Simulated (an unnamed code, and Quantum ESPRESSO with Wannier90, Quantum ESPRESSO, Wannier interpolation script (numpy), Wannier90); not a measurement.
## Do two codes agree on the Hall response of VPt2?

Aim: run one cell of VPt2 through two programs and see how far the Hall conductivities agree.

Main program and level: unnamed code, and Quantum ESPRESSO with Wannier90; PBEsol, plane waves, spinors with spin–orbit coupling; Wannier interpolation.

Report form: the programs' logs are mostly left out.

**1. Set-up**

Symmetry: Immm, No. 71, orthorhombic system. The conventional cell has a = 2.730 Å, b = 3.800 Å, c = 8.323 Å, α = 90.00°, β = 90.00°, γ = 90.00°. V has 10 Pt at 2.69 to 2.84 Å and 2 V at 2.73 Å nearest. Pt has 7 Pt at 2.65 to 2.79 Å and 5 V at 2.69 to 2.84 Å nearest. Farther neighbours are not listed.

The cell is taken from the Crystallography Open Database. 

**2. Self-consistent run, the unnamed code**

Without spin–orbit coupling the spin Hall conductivity of a non-magnetic crystal vanishes, so the run uses two-component states. It also sets the energy scale for the windows of the Wannier step. A path through the zone is solved too, as a test for the model.

File input.yaml:

```yaml
crystal:
  lattice:
    - [-1.365, 1.9, 4.1615]
    - [1.365, -1.9, 4.1615]
    - [1.365, 1.9, -4.1615]
  atoms:
    - { symbol: V, position: [0.0, 0.0, 0.0] }
    - { symbol: Pt, position: [0.659, 0.659, 0.0] }
    - { symbol: Pt, position: [0.341, 0.341, 0.0] }
kpoints:
  mp_grid: { grid: [9, 9, 9] }
  band_path:
    path:
      - [0.0, 0.0, 0.0]
      - [0.5, 0.5, -0.5]
      - [0.2768971035, 0.7231028965, -0.2768971035]
      - [-0.2768971035, 0.2768971035, 0.2768971035]
      - [0.0, 0.0, 0.0]
      - [0.3021131605, -0.3021131605, 0.3021131605]
    npoints: 15
scf:
  occupations: { method: fermi_dirac, width: 0.05 }
  n_extra_bands: 31
  max_iter: 120
hamiltonian:
  xc: pbesol
magnetization:
  noncollinear: true
  spin_orbit: true
output:
  write_bands: true
  eigenvalues: true
checkpoint:
  write: ck
```

Run with:

```bash
dft run input.yaml --threads 4 --pin off --max-ram 9216MiB --backend cpu --events-out ev --progress --plain --runs-dir out
```

It took 31 s on 4 threads of Intel Xeon at 2.70GHz, shared host; peak memory 1 GiB; 1.9 min of CPU time.

Numbers from this step:

| Quantity | Value |
| --- | --- |
| Fermi energy | 21.76 eV |

The run, held to time reversal, converged; its Fermi energy lies at 21.76 eV on this program's zero.

**3. Wannier functions**

The dense sums are done on a tight-binding model made from this coarse mesh. The frozen window covers the Fermi energy, where the model has to be best; the outer window reaches high to give the trial orbitals states to project on.

Trial orbitals: V 4s, V 4p, V 3d, Pt 6s, Pt 6p and Pt 5d (54 spinor functions). The windows are counted from the Fermi energy of the run before: outer to 42.0 eV above it, frozen to 3.0 eV.

input.yaml, the sections that differ from step 2:

```yaml
kpoints:
  mp_grid: { grid: [9, 9, 9] }
checkpoint:
  read: ck
output:
  wannier:
    kmesh: [6, 6, 6]
    projections:
      - { species: V, l: s, shell: 4 }
      - { species: V, l: p, shell: 4 }
      - { species: V, l: d, shell: 3 }
      - { species: Pt, l: s, shell: 6 }
      - { species: Pt, l: p, shell: 6 }
      - { species: Pt, l: d, shell: 5 }
    seedname: w
    disentanglement: { window: [11.83, 63.81], frozen_window: [11.83, 24.76] }
# crystal, scf, hamiltonian, magnetization: as in step 2
```

The job ended after 2.1 min (4 threads; peak memory 3.2 GiB).

The run wrote the overlaps, projections and energies for the next step.

**4. Berry-phase sums**

Now the model is summed over the zone. Several meshes show the convergence; the finer ones use the symmetry of the state to skip equivalent points.

A script picks the subspace from the projections, lowers the spread by a short descent, and takes spin and orbital operators from the orthonormalised projections. Pairs of states closer than 0.02 eV are damped in the spin and orbital sums (the key broadening serves the optics alone). Meshes are rounded to multiples of the Wannier mesh, and the results are averaged over the point group, which imposes its zeros and equalities. The tops of the windows are set anew from the energies on the Wannier mesh. 

File berry.in:

```
seed = w
model = projections
fermi_energy = 21.76318
temperature = 300
threads = 4
electrons = 25
meshes = 12 12 12  30 30 30  48 48 48
reduce_mesh = true
outer_window = 11.83 63.69
frozen_window = 11.83 24.76
subspace_iterations = 15
spread_steps = 150
start = atomic
broadening = 0.1
bands_file = bands.tsv
path = 0 0 0  0.5 0.5 -0.5  0.2768971 0.7231029 -0.2768971  -0.2768971 0.2768971 0.2768971  0 0 0  0.30211316 -0.30211316 0.30211316
check_window = 1.5
```

Run with:

```bash
python berry.py berry.in
```

Wall time 5.6 min (4 threads); peak memory 2.7 GiB; 9.8 min of CPU time.

The model follows the run's bands within 1.5 eV of the Fermi energy to 2.8 meV r.m.s. and 17 meV at worst, inside the 50 and 400 meV that were set as limits.

On the meshes from coarse to fine the spin Hall component z:xy at 300 K reads 102, 127 and 125 (hbar/e) S/cm. The last step changes it by about 2 %.

T = 300 K, mesh [48, 48, 48]. The spin Hall conductivity by shift of the Fermi energy, zero at the neutral filling; values in (hbar/e) S/cm:

```csv
shift of the Fermi energy (eV),z:xy,x:yz,y:zx
-1.50,264,48.6,802
-1.40,327,34.6,1152
-1.30,541,183,1076
-1.20,734,299,952
-1.10,820,508,866
-1.00,719,586,890
-0.90,400,508,1092
-0.80,105,331,1037
-0.65,13.6,51.2,741
-0.55,22.6,77.5,505
-0.45,108,158,284
-0.35,77.5,256,294
-0.25,89.9,333,302
-0.15,106,390,299
-0.05,120,446,322
0.00,125,466,334
0.05,131,479,349
0.15,152,488,383
0.25,182,486,407
0.35,240,474,444
0.45,359,449,460
0.55,469,400,478
0.65,653,358,545
0.80,1005,644,657
0.90,1190,983,1028
1.00,1207,1156,1511
1.10,922,1116,1620
1.20,659,1278,1501
1.30,634,1624,1500
1.40,941,1931,1597
1.50,1104,1893,1544
```

**5. The state with spin–orbit coupling, Quantum ESPRESSO**

The second program starts from the same cell.

File scf.in:

```
&control
  calculation = 'scf', prefix = 'w', outdir = './tmp', pseudo_dir = './pseudo'
/
&system
  ibrav = 0, nat = 3, ntyp = 2
  ecutwfc = 71
  occupations = 'smearing', smearing = 'fd', degauss = 0.003675
  nbnd = 81
  noncolin = .true., lspinorb = .true.
/
&electrons
  conv_thr = 1e-09, mixing_beta = 0.4, mixing_mode = 'plain', electron_maxstep = 100
/
CELL_PARAMETERS angstrom
 -1.36500000 1.90000000 4.16150000
 1.36500000 -1.90000000 4.16150000
 1.36500000 1.90000000 -4.16150000
ATOMIC_SPECIES
 V 1.0 V.upf
 Pt 1.0 Pt.upf
ATOMIC_POSITIONS crystal
 V 0.00000000 0.00000000 0.00000000
 Pt 0.65900000 0.65900000 0.00000000
 Pt 0.34100000 0.34100000 0.00000000
K_POINTS automatic
 9 9 9 0 0 0
```

Run with:

```bash
OMP_NUM_THREADS=1 mpirun -n 4 pw.x -nk 4 -in scf.in > scf.out
```

This step gave:

```yaml
fermi_energy: 21.93 eV
```

The run, held to time reversal, converged; its Fermi energy lies at 21.93 eV on this program's zero.

**6. Non-self-consistent run**

This interface needs every point of a uniform mesh, without symmetry, and many empty states for the outer window.

File nscf.in:

```
&control
  calculation = 'nscf', prefix = 'w', outdir = './tmp', pseudo_dir = './pseudo', verbosity = 'low'
/
&system
  ibrav = 0, nat = 3, ntyp = 2
  ecutwfc = 71
  occupations = 'smearing', smearing = 'fd', degauss = 0.003675
  nbnd = 134
  noncolin = .true., lspinorb = .true.
  nosym = .true., noinv = .true.
/
&electrons
  conv_thr = 1e-09, mixing_beta = 0.4, mixing_mode = 'plain', electron_maxstep = 100, diago_full_acc = .true.
/
CELL_PARAMETERS angstrom
 -1.36500000 1.90000000 4.16150000
 1.36500000 -1.90000000 4.16150000
 1.36500000 1.90000000 -4.16150000
ATOMIC_SPECIES
 V 1.0 V.upf
 Pt 1.0 Pt.upf
ATOMIC_POSITIONS crystal
 V 0.00000000 0.00000000 0.00000000
 Pt 0.65900000 0.65900000 0.00000000
 Pt 0.34100000 0.34100000 0.00000000
K_POINTS crystal
216
 0.0000000000 0.0000000000 0.0000000000 0.00462963
 0.0000000000 0.0000000000 0.1666666667 0.00462963
 0.0000000000 0.0000000000 0.3333333333 0.00462963
 ... (the rest of the uniform mesh)
```

Run with:

```bash
OMP_NUM_THREADS=1 mpirun -n 4 pw.x -nk 4 -in nscf.in > nscf.out
```

**7. Overlaps, projections and spin matrices**

Overlaps between neighbouring points give spreads and the position operator; the spin matrices serve the spin current.

File pw2wan.in:

```
&inputpp
  outdir = './tmp', prefix = 'w', seedname = 'w'
  write_mmn = .true., write_amn = .true., write_spn = .true., spn_formatted = .true.
/
```

Run with:

```bash
OMP_NUM_THREADS=1 mpirun -n 4 pw2wannier90.x -in pw2wan.in > pw2wannier90.out
```

**8. Wannier90**

Wannier90 first disentangles the subspace, then fixes the gauge.

File w.win:

```
num_wann = 54
num_bands = 110
exclude_bands = 1-24
dis_win_max = 65.36
dis_froz_max = 24.93
dis_num_iter = 200
dis_conv_tol = 1e-7
dis_mix_ratio = 0.8
num_iter = 200
conv_tol = 1e-6
conv_window = 4
num_print_cycles = 50
guiding_centres = true
spinors = true
spn_formatted = true
write_u_matrices = true
begin projections
f=0.000000,0.000000,0.000000:s;p;d
f=0.659000,0.659000,0.000000:s;p;d
f=0.341000,0.341000,0.000000:s;p;d
end projections
begin unit_cell_cart
ang
 -1.36500000 1.90000000 4.16150000
 1.36500000 -1.90000000 4.16150000
 1.36500000 1.90000000 -4.16150000
end unit_cell_cart
begin atoms_frac
V 0.00000000 0.00000000 0.00000000
Pt 0.65900000 0.65900000 0.00000000
Pt 0.34100000 0.34100000 0.00000000
end atoms_frac
mp_grid = 6 6 6
begin kpoints
 0.0000000000 0.0000000000 0.0000000000
 0.0000000000 0.0000000000 0.1666666667
 0.0000000000 0.0000000000 0.3333333333
 ... (the rest of the uniform mesh)
end kpoints
```

Run with:

```bash
OMP_NUM_THREADS=1 mpirun -n 4 wannier90.x w > wannier90.out
```

Wannier90's subspace iteration was stopped at its cap, which is common practice; the check of the interpolation is the first test of the model.

This step gave:

```
gauge-invariant spread : 42.15 Å²
diagonal spread        : 0.01386 Å²
off-diagonal spread    : 11.52 Å²
total spread           : 53.68 Å²
```

Interpolated by postw90 (geninterp) along a path through the zone, the model misses the run's bands near the Fermi energy by 4.5 meV r.m.s. (37 meV at most).

**9. Interpolation on dense meshes**

The same sums are made on Wannier90's model.

A script takes Wannier90's subspace and gauge as they are, with no iterations of its own, and reads the exact spin matrices. Pairs of states closer than 0.02 eV are damped in the spin and orbital sums (the key broadening serves the optics alone). Meshes are rounded to multiples of the Wannier mesh, and the results are averaged over the point group, which imposes its zeros and equalities. The key l_leaves_out drops the listed p shells from the orbital operator. 

File berry.in:

```
seed = w
model = wannier90
reduce_mesh = true
fermi_energy = 21.93474
temperature = 300
threads = 4
electrons = 25
meshes = 12 12 12  30 30 30  48 48 48
outer_window = 11.94 65.36
frozen_window = 11.94 24.93
l_leaves_out = 2 5 8  # p shells of the metals
broadening = 0.2
```

Run with:

```bash
python berry.py berry.in
```

The job ended after 2 min (4 threads; peak memory 1.9 GiB; 6.6 min of CPU time).

The model follows the run's bands within 1.5 eV of the Fermi energy to 4.5 meV r.m.s. and 37 meV at worst, inside the 50 and 400 meV that were set as limits.

On the meshes from coarse to fine the spin Hall component z:xy at 300 K reads 96, 117 and 119 (hbar/e) S/cm. The last step changes it by about 1 %.

**10. The two chains compared**

Potentials: PAW in the unnamed code, norm-conserving in Quantum ESPRESSO. Cutoffs 420 and 966 eV, self-consistent meshes 9×9×9 and 9×9×9, smearing 0.05 and 0.05 eV.

```csv
quantity,unnamed code,Quantum ESPRESSO
spin Hall conductivity ((hbar/e) S/cm),125,119
"miss along the path near the Fermi energy, r.m.s. (eV)",0.002753,0.0045
```

The runs together, line x:yz. Spin Hall conductivity, x:yz against shift of the Fermi energy, zero at the neutral filling; values in (hbar/e) S/cm:

```csv
shift of the Fermi energy (eV),unnamed code,Quantum ESPRESSO
-1.50,48.6,43
-1.40,34.6,25.2
-1.35,105,94.9
-1.25,233,226
-1.20,299,295
-1.10,508,507
-1.00,586,586
-0.95,551,549
-0.85,443,434
-0.75,195,189
-0.70,88,82.3
-0.60,56.4,54
-0.55,77.5,75.5
-0.45,158,153
-0.35,256,247
-0.30,299,291
-0.20,362,355
-0.10,419,410
-0.05,446,437
0.00,466,457
0.05,479,470
0.10,486,476
0.20,488,476
0.30,481,472
0.35,474,466
0.45,449,437
0.55,400,391
0.60,374,365
0.70,382,376
0.75,479,474
0.85,821,815
0.95,1109,1093
1.00,1156,1146
1.10,1116,1100
1.20,1278,1252
1.25,1428,1396
1.35,1810,1770
1.40,1931,1891
1.50,1893,1870
```

**11. Size in conductance quanta**

The volume an atom is 14.39 Å³, and its cube root, d = 2.43 Å, serves as a length scale. One conductance quantum over that length gives (e²/h)/d = 3.874×10⁻⁵ S / 2.43×10⁻⁸ cm = 1594 S/cm. The computed 119 (ħ/e) × S/cm is 0.07 of that. For a sample with a resistivity of 50 μΩ cm (σ = 2×10⁴ S/cm, a value assumed for the example) the spin Hall angle, θ = (2e/ħ) σ_s/σ, would be 2 × 119/20000 = 1.2 %; authors who leave out the factor 2 quote half of that.

**12. Summary of results**

* spin Hall conductivity, the unnamed code: 125 (hbar/e) S/cm
* spin Hall conductivity, Quantum ESPRESSO: 119 (hbar/e) S/cm

**Reading.** The spin Hall conductivities, 125 and 119, differ by 4.8 % of the larger. Along the transition series the intrinsic spin Hall conductivity tends to be negative up to about seven s and d electrons an atom and positive beyond, following the sign of L·S. This crystal has 8.3, near the change of sign. Over the scan the two curves (x:yz) lie furthest apart at a shift of 1.35 eV (1810 against 1770), which is 2.1 % of the larger curve's peak. Both models are summed by one script on like meshes, so this tests the states and the Wannier functions, not the sum. The spin operators differ too: projected for the unnamed code, exact for Quantum ESPRESSO. Only the intrinsic part is computed; wherever there are carriers, scattering adds side-jump and skew parts of either sign.

[Logs and program files are shortened in this print: banners, set-up blocks, solver, clock and traceback lines can be left out without a mark of their own.]

[Logs are printed without paths, hosts, clocks, repeated set-up lines and the standing remarks that a program may print on its own settings, such as how far it seeks lower states.]

[Hosts, paths, dates, database ids (printed as entryN), source tags and the programs' standing remarks are cut or masked in the printed files.]

[Where a cell is said to come from a database of computed structures, the database is the Materials Project.]

[Lattice constants of own cells that a recipe calls measured were typed without a cited source.]

[This study's Quantum ESPRESSO runs used version 7.5.]
